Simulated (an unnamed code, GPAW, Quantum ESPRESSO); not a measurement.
# Angle-resolved view of monolayer P, part 6 of 7

Wanted: the bands by layer, the work function or ionisation potential, and valence spectra of monolayer P.

unnamed code, Quantum ESPRESSO 7.5 and GPAW 26.7.0; DFT, PBE, plane-wave PAW, default files, scalar-relativistic (the session's first sound run).

So far, gap on the k-mesh (eV): step 2 (the crystal that the slab is cut from, PBE) 0.156; step 3 (relaxation, PBE) 0.741; step 4 (bands by layer, PBE) 0.741; step 5 (the same cell in Quantum ESPRESSO) 0.747.

## 9. The same cell in GPAW

This step: DFT, PBE, PAW datasets of GPAW, plane waves, scalar-relativistic (GPAW 26.7.0).

GPAW, with its own PAW datasets and plane waves, is a further check on the main run's cell.

Input file run.py:

```python
import json
import numpy as np
from ase import Atoms
from ase.parallel import paropen
from gpaw import GPAW, PW, FermiDirac, Mixer, MixerDif, setup_paths

atoms = Atoms(['P', 'P', 'P', 'P'],
              cell=[[4.421104, 0.0, 0.0], [0.0, 3.305993, 0.0], [0.0, 0.0, 17.130768]],
              scaled_positions=[[0.417908, 0.0, 0.561893], [0.082092, 0.5, 0.561893], [0.917908, 0.5, 0.438107], [0.582092, 0.0, 0.438107]],
              pbc=(True, True, True))
params = dict(mode=PW(420),
              xc='PBE',
              kpts={'size': (6, 8, 1), 'gamma': True},
              occupations=FermiDirac(0.02),
              nbands=-8,
              maxiter=200,
              txt='gs.txt',
              mixer=Mixer(0.05, 8, 80))
atoms.calc = calc = GPAW(**params)
atoms.get_potential_energy()
ef = calc.get_fermi_level()
nk, ns = len(calc.get_ibz_k_points()), calc.get_number_of_spins()
out = dict(free=atoms.get_potential_energy(force_consistent=True), ef=ef, nel=calc.get_number_of_electrons(), cell=atoms.cell[:], frac=atoms.get_scaled_positions(wrap=False),
           eig=[[calc.get_eigenvalues(k, s) for k in range(nk)] for s in range(ns)], forces=atoms.get_forces(apply_constraint=False))
out['v'] = calc.get_electrostatic_potential().mean(axis=(0, 1))
out['site_potential'] = calc.get_atomic_electrostatic_potentials()
dos = calc.dos(shift_fermi_level=False)
e = ef + np.arange(-30, 12, 0.05)
out['e'], out['dos'] = e - ef, dos.raw_dos(e, width=0.12)
kpts = [[0.5, 0.0, 0.0], [0.45, 0.0, 0.0], [0.4, 0.0, 0.0], [0.35, 0.0, 0.0], ..., [0.5, 0.035714, 0.0]]  # list cut here
bands = calc.fixed_density(kpts=kpts, symmetry='off', txt='bands.txt', convergence={'bands': -2})
out['band_e'] = [[bands.get_eigenvalues(k, s) for k in range(len(kpts))] for s in range(ns)]
bands.write('bands.gpw', mode='all')
with paropen('out.json', 'w') as f:
    json.dump(out, f, default=lambda a: a.tolist())
```

Run with:

```
$ OMP_NUM_THREADS=1 mpirun -n 4 gpaw python run.py > run.log
```

Numbers of over 12 decimals in the logs are rounded to 6 here.

Output:

```text
__  _  _
 | _ |_)|_||  |
 |__||  | ||/\| - 26.7.0

units:  Angstrom and eV
cores:  4
OpenMP: True

Versions:

Paths:

Git-hashes:

OMP_NUM_THREADS: 1

Environment variables:
  GPAW_CPUPY:          False
  GPAW_DEBUG:          False
  GPAW_MPI_BACKEND:    cgpaw
  GPAW_MPI_OPTIONS:    None
  GPAW_NO_C_EXTENSION: False
  GPAW_NO_GPU_MPI:     False
  GPAW_TRACE:          False
  GPAW_USE_GPUS:       False

Input parameters:
  mode=PW(ecut=420.0),
  kpts=MonkhorstPack(size=(6, 8, 1), gamma=True),
  maxiter=200,
  mixer=Pulay(name='pulay', nmaxold=8, beta=0.05, weight=80, sigma=0.015, g_ss=None),
  nbands=-8,
  occupations=Occupations(name='fermi-dirac', width=0.02, fixmagmom=False),
  xc=XC(name='PBE')

Diagonalizing LCAO Hamiltonian
Converting LCAO to pw mode
   .----------.
  /|          |
 * |          |
 | |          |
 | |          |
 | |          |
 | |          |
 | |          |
 | |          |
 | |          |
 | P          |
 | |  P       |
 | |          |
 | |        P |
 | |   P      |
 | |          |
 | |          |
 | |          |
 | |          |
 | |          |
 | |          |
 | .----------.
 |/          /
 *----------*

Atoms  # Å, Bohr magnetons
|   | symbol |        x |        y |        z |    initial magnetic moments |
|---|--------|----------|----------|----------|-----------------------------|
| 0 |      P | 1.847615 | 0.000000 | 9.625659 | ( 0.0000,  0.0000,  0.0000) |
| 1 |      P | 0.362937 | 1.652996 | 9.625659 | ( 0.0000,  0.0000,  0.0000) |
| 2 |      P | 4.058167 | 1.652996 | 7.505109 | ( 0.0000,  0.0000,  0.0000) |
| 3 |      P | 2.573489 | 0.000000 | 7.505109 | ( 0.0000,  0.0000,  0.0000) |

Unit cell  # Å
| periodic |        x |        y |         z |   lengths |    angles |
|----------|----------|----------|-----------|-----------|-----------|
|      yes | 4.421104 | 0.000000 |  0.000000 |  4.421104 | 90.000000 |
|      yes | 0.000000 | 3.305993 |  0.000000 |  3.305993 | 90.000000 |
|      yes | 0.000000 | 0.000000 | 17.130768 | 17.130768 | 90.000000 |

Number of symmetries: 4
Symmetry operations  # r_c * U_cc + t_c -> r_c
|   | kind |            matrix            |
|---|------|------------------------------|
| 0 |  E   |  1, 0, 0,  0, 1, 0,  0, 0, 1 |
| 1 |  σ   |  1, 0, 0,  0,-1, 0,  0, 0, 1 |
| 2 |  C2  | -1, 0, 0,  0, 1, 0,  0, 0,-1 |
| 3 |  i   | -1, 0, 0,  0,-1, 0,  0, 0,-1 |

BZ-sampling:
  Number of BZ points: 48
  Number of IBZ points: 20

  Monkhorst-Pack size: [6, 8, 1]
  Monkhorst-Pack shift: [0.083333, 0.0625, 0.0]

K-points  # in reciprocal-cell coordinates
|     |                                coordinates |     weight |
|-----|--------------------------------------------|------------|
|   0 | (  0.00000000,   0.00000000,   0.00000000) | 0.02083333 |
|   1 | (  0.00000000,   0.12500000,   0.00000000) | 0.04166667 |
|   2 | (  0.00000000,   0.25000000,   0.00000000) | 0.04166667 |
|   3 | (  0.00000000,   0.37500000,   0.00000000) | 0.04166667 |
|   4 | (  0.00000000,   0.50000000,   0.00000000) | 0.02083333 |
|   5 | (  0.16666667,   0.00000000,   0.00000000) | 0.04166667 |
|   6 | (  0.16666667,   0.12500000,   0.00000000) | 0.08333333 |
|   7 | (  0.16666667,   0.25000000,   0.00000000) | 0.08333333 |
|   8 | (  0.16666667,   0.37500000,   0.00000000) | 0.08333333 |
|   9 | (  0.16666667,   0.50000000,   0.00000000) | 0.04166667 |
| ... |                                            |            |
|  19 | (  0.50000000,   0.50000000,   0.00000000) | 0.02083333 |

Plane wave coefficients: 4949
Cutoff: 420.0 eV

Spin-components: 1 (collinear spins)
Bands:           18
Projectors:      20
Spin-degeneracy: 2
Datatype:        complex128

  Storage: CPU
  Wave functions: 28_506_240 bytes (7_126_560 per core)
  Projectors: 28_506_240 bytes (7_126_560 per core)

Parallelization:
  kpt:    4
  domain: 1
  band:   1

Density:
  Valence electrons: 20.0
  Components: 1
  Grid points: [21 16 81]
  Charge: 0.0  # |e|

Potential:
  Grid points: [21 16 81]

species:
  P:
    name:    Phosphorus
    Z:       15.0
    valence: 5
    core:    10
    charge:  0.0  # [|e|]
    file:    P.PBE.gz
    compensation charges:
      type: gauss
      rc: 0.30  # [Å]
      lmax: 2
    cutoffs:
      filter: 1.69  # [Å]
      core: 1.81  # [Å]
    projectors
    | kind |    occ | energy [eV] | rcut [Å] |
    |------|--------|-------------|----------|
    |   3s |  2.000 |     -13.968 |    0.953 |
    |   3p |  3.000 |      -5.506 |    0.953 |
    |    s |        |      13.244 |    0.953 |
    |    p |        |      21.705 |    0.953 |
    |    d |        |       0.000 |    0.953 |

    Using partial waves for P as LCAO basis

Reference energy: -37211.654635  # eV

eigensolver:
  PPCG
  Converge bands: occupied
  niter=2

density mixing:
  Pulay-Mixer
  Linear mixing parameters: 0.05
  Old densities: 8
  Fourier metric: weight=80, sigma=0.015

occupation numbers:
  Fermi-Dirac:
    width: 0.0200  # eV

poisson solver:
  ecut: 3360.0  # eV

xc functional:
  name: PBE with 2 nearest neighbor stencil

convergence criteria:
- Maximum [total energy] change in last 3 cyles: 0.0005 eV / valence electron
- Maximum integral of absolute [dens]ity change: 0.0001 electrons / valence electron
- Maximum integral of absolute [eigenst]ate change: 4e-08 eV^2 / valence electron
maximum number of iterations: 200

SCF iterations
|iter     |      energy | eigst |  dens |
|---------|-------------|-------|-------|
|iter:   1|  -21.330850 | +0.20 |       |
|iter:   2|  -21.379752 | -1.36 | -0.99 |
|iter:   3|  -21.272575 | -2.38 | -1.02 |
|iter:   4|  -21.268398 | -2.76 | -1.40 |
|iter:   5|  -21.266123c| -3.10 | -1.86 |
|iter:   6|  -21.265095c| -4.09 | -2.08 |
|iter:   7|  -21.264540c| -4.25 | -2.46 |
|iter:   8|  -21.264537c| -5.37 | -2.80 |
|iter:   9|  -21.264511c| -5.11 | -2.90 |
|iter:  10|  -21.264509c| -6.06 | -3.44 |
|iter:  11|  -21.264507c| -6.43 | -3.57 |
|iter:  12|  -21.264507c| -7.13 | -4.13c|
|iter:  13|  -21.264507c| -7.62c| -4.45c|

Converged in 13 steps
Energy contributions relative to reference atoms: (reference = -37211.654635)

Energy contributions:
  Kinetic:          24.633766
  Coulomb:         -23.694940
  Zero:             -0.091715
  External:          0.000000
  Xc:              -22.111618
  Entropy:          -0.000000
  Spinorbit:         0.000000
  ----------------------------
  Free energy:     -21.264507
  Extrapolated:    -21.264507

dipole moment: (0.000006, -17.912829, 0.000024)  # |e|*Ang

Fermi level: -1.185
Eigenvalues  # (at kpt = [0.000, 0.000, 0.000])
| band index |      eig [eV] | occ [0-2] |
|------------|---------------|-----------|
|          0 |       -16.755 |     2.000 |
|        ... |               |           |
|          2 |       -10.600 |     2.000 |
|          3 |        -7.357 |     2.000 |
|          4 |        -6.267 |     2.000 |
|          5 |        -6.065 |     2.000 |
|          6 |        -5.099 |     2.000 |
|          7 |        -3.425 |     2.000 |
|          8 |        -3.378 |     2.000 |
|          9 |        -1.553 |     2.000 |
|         10 |        -0.812 |     0.000 |
|         11 |        -0.065 |     0.000 |
|         12 |         1.092 |     0.000 |
|         13 |         1.861 |     0.000 |
|         14 |         2.814 |     0.000 |
|         15 |         2.837 |     0.000 |
|         16 |         3.993 |     0.000 |
|         17 |         4.567 |     0.000 |

Gap: 0.741 eV
Transition (v -> c):
  (s=0, k=0, n=9, [0.00, 0.00, 0.00]) -> (s=0, k=0, n=10, [0.00, 0.00, 0.00])
No difference between direct/indirect transitions

Forces  # eV/Ang
|        x |       y |        z |
|----------|---------|----------|
|  0.02829 | 0.00000 |  0.12543 |  # P    0
| -0.02828 | 0.00000 |  0.12543 |  # P    1
|  0.02828 | 0.00000 | -0.12543 |  # P    2
| -0.02829 | 0.00000 | -0.12543 |  # P    3

```

This step gave:

```yaml
free_energy: -21.26 eV
fermi_energy: -1.185 eV
gap_on_the_k_mesh: 0.7408 eV
ionisation_potential_upper_face: 4.905 eV
upper_vacuum_level_less_the_lowest_empty_level_kohn_sham_affinity: 4.164 eV
ionisation_potential_lower_face: 4.905 eV
```

A(k,E), total over k along the path and E. Zero: valence-band maximum.

Ten even steps from '0' (0.02 eV⁻¹) to '9' (4.67 eV⁻¹), each cell a mean:
```
941123322131203553241014545679
243211242013241135521125655421
213232213002332231355541012352
555621120212534402410000000024
011243210252267534000000000000
000002222212211231000000000000
000000111000000000000000000000
012002222210000000000000000000
121221000122000000000000000221
400230000001200001233321025445
112224322222232255433345541000
145322341101235510000000100001
663000002112335410000000122126
534311000222232351000001544597
122332320002200014200014100321
002342122221000001430041000300
000025556411233321145510003100
000000112454333345557710022000
000001223332100001111154440000
000012110020000000000002200000
000110000002000000000000000000
001100000001000000000000000000
```
Columns: k along the path (Å⁻¹) from 0 to 3.32; rows upwards: E (eV) from -7.33 to 3.61.

Peaks of A(k,E) at the labelled points: for each region the eleven nearest the zero at most, each over 6 % of that point's highest, and the highest may be left out; weight and spread sum the levels within three half widths or 0.3 eV, so near peaks share levels. Peaks of the spectral function, the first 40 of 71 rows:

| point | weight on | E (eV) | A (1/eV) | weight near the peak | rms spread of levels (eV) |
| --- | --- | --- | --- | --- | --- |
| X | total | -3.11 | 4.652 | 2 | 0 |
| X | total | -2.63 | 4.667 | 2 | 0 |
| X | total | -1.05 | 4.315 | 2 | 0 |
| X | total | 2.03 | 4.339 | 2 | 0 |
| X | total | 3.45 | 6.085 | 4 | 0.097 |
| X | total | 3.55 | 6.078 | 4 | 0.097 |
| X | top | -3.11 | 1.014 | 0.466 | 0 |
| X | top | -2.65 | 0.35 | 0.12 | 0 |
| X | top | -1.05 | 0.397 | 0.182 | 0 |
| X | top | 2.03 | 0.592 | 0.272 | 0 |
| X | top | 3.59 | 1.181 | 0.651 | 0.083 |
| X | middle | -3.11 | 1.056 | 0.457 | 0 |
| X | middle | -2.63 | 0.983 | 0.416 | 0 |
| X | middle | -1.05 | 1.371 | 0.64 | 0 |
| X | middle | 2.03 | 0.634 | 0.29 | 0 |
| X | middle | 3.43 | 1.04 | 0.647 | 0.096 |
| Γ | total | -5.81 | 2.205 | 1 | 0 |
| Γ | total | -4.67 | 3.059 | 2 | 0.101 |
| Γ | total | -4.55 | 3.063 | 2 | 0.101 |
| Γ | total | -3.55 | 2.259 | 1 | 0 |
| Γ | total | -1.85 | 4.203 | 2 | 0.024 |
| Γ | total | 0.01 | 2.276 | 1 | 0 |
| Γ | total | 0.75 | 2.331 | 1 | 0 |
| Γ | total | 1.49 | 2.299 | 1 | 0 |
| Γ | total | 2.65 | 2.294 | 1 | 0 |
| Γ | total | 3.41 | 2.327 | 1 | 0 |
| Γ | top | -5.81 | 0.403 | 0.185 | 0 |
| Γ | top | -4.53 | 0.402 | 0.244 | 0.098 |
| Γ | top | -3.55 | 0.128 | 0.051 | 0 |
| Γ | top | -1.85 | 0.533 | 0.252 | 0.022 |
| Γ | top | 0.01 | 0.508 | 0.226 | 0 |
| Γ | top | 0.75 | 0.568 | 0.253 | 0 |
| Γ | top | 1.49 | 0.246 | 0.1 | 0 |
| Γ | top | 2.65 | 0.229 | 0.098 | 0 |
| Γ | top | 3.43 | 0.134 | 0.043 | 0 |
| Γ | middle | -5.81 | 0.695 | 0.32 | 0 |
| Γ | middle | -4.71 | 0.725 | 0.37 | 0.076 |
| Γ | middle | -3.55 | 0.567 | 0.257 | 0 |
| Γ | middle | -1.85 | 0.425 | 0.199 | 0.024 |
| Γ | middle | 0.01 | 0.55 | 0.248 | 0 |

From the valence-band maximum. Planar mean, electrostatic potential against z:

z (Å), planar mean, electrostatic potential (eV) and a bar from the least value:
```
      0.0        4.9 ##############################
      0.5        4.9 ##############################
      1.0        4.9 ##############################
      1.5        4.9 ##############################
      2.0        4.9 ##############################
      2.5        4.9 ##############################
      3.0        4.9 ##############################
      3.5        4.9 ##############################
      4.0        4.9 ##############################
      4.5        4.9 ##############################
      5.0        4.9 ##############################
      5.5        4.8 ##############################
      6.0        4.2 #############################
      6.5        1.9 ##########################
      7.0       -7.0 ################
      7.5      -20.2 
      8.0       -8.2 ##############
      8.5       -0.5 #######################
      9.0       -4.9 ##################
      9.5      -19.0 #
     10.0      -11.2 ###########
     10.5        0.5 #########################
     11.0        3.9 #############################
     11.5        4.7 ##############################
     12.0        4.9 ##############################
     12.5        4.9 ##############################
     13.0        4.9 ##############################
     13.5        4.9 ##############################
     14.0        4.9 ##############################
     14.5        4.9 ##############################
     15.0        4.9 ##############################
     15.5        4.9 ##############################
     16.0        4.9 ##############################
     16.5        4.9 ##############################
     17.0        4.9 ##############################
```

The DOS has structure finer than the step of the table below, so its rows give means over 0.5 eV, whole bins alone (the curve runs from -16.4 to 4.57 eV). Peaks (eV: height): -9.23: 3.63, -3.43: 4.24, 1.87: 3.82, 2.57: 4.40, 2.97: 4.11, 3.67: 4.09, 4.47: 4.24.

Table of DOS by E, zero at the valence-band maximum; means over each step:

| E (eV) | DOS (states/eV/cell) |
| --- | --- |
| -16.0 | 0 |
| -15.5 | 0.0316 |
| -15.0 | 0.688 |
| -14.5 | 0.928 |
| -14.0 | 0.780 |
| -13.5 | 0.912 |
| -13.0 | 0.983 |
| -12.5 | 1.68 |
| -12.0 | 1.39 |
| -11.5 | 0.397 |
| -11.0 | 0.340 |
| -10.5 | 0.363 |
| -10.0 | 0.793 |
| -9.5 | 1.64 |
| -9.0 | 1.35 |
| -8.5 | 1.15 |
| -8.0 | 0.511 |
| -7.5 | 0.822 |
| -7.0 | 0.0309 |
| -6.5 | 0.781 |
| -6.0 | 1.38 |
| -5.5 | 1.67 |
| -5.0 | 2.70 |
| -4.5 | 1.80 |
| -4.0 | 1.84 |
| -3.5 | 2.59 |
| -3.0 | 2.68 |
| -2.5 | 1.15 |
| -2.0 | 2.37 |
| -1.5 | 2.93 |
| -1.0 | 2.34 |
| -0.5 | 0.675 |
| 0.0 | 0.326 |
| 0.5 | 0.0529 |
| 1.0 | 0.653 |
| 1.5 | 1.98 |
| 2.0 | 2.45 |
| 2.5 | 3.69 |
| 3.0 | 3.45 |
| 3.5 | 3.12 |
| 4.0 | 1.85 |

Levels are drawn here with a half width of 0.15 eV, so heights of A(k,E) don't compare between steps with other widths.

(Continued in part 7 of 7.)

[Logs are printed without paths, hosts, clocks, repeated set-up lines and the standing remarks that a program may print on its own settings, such as how far it seeks lower states.]

[Hosts, paths, dates, database ids (printed as entryN), source tags and the programs' standing remarks are cut or masked in the printed files.]

[Maps of the electrostatic potential energy from the unnamed code leave out the sawtooth potential of an applied field or a dipole correction, so their vacuum need not be flat; work functions include it.]
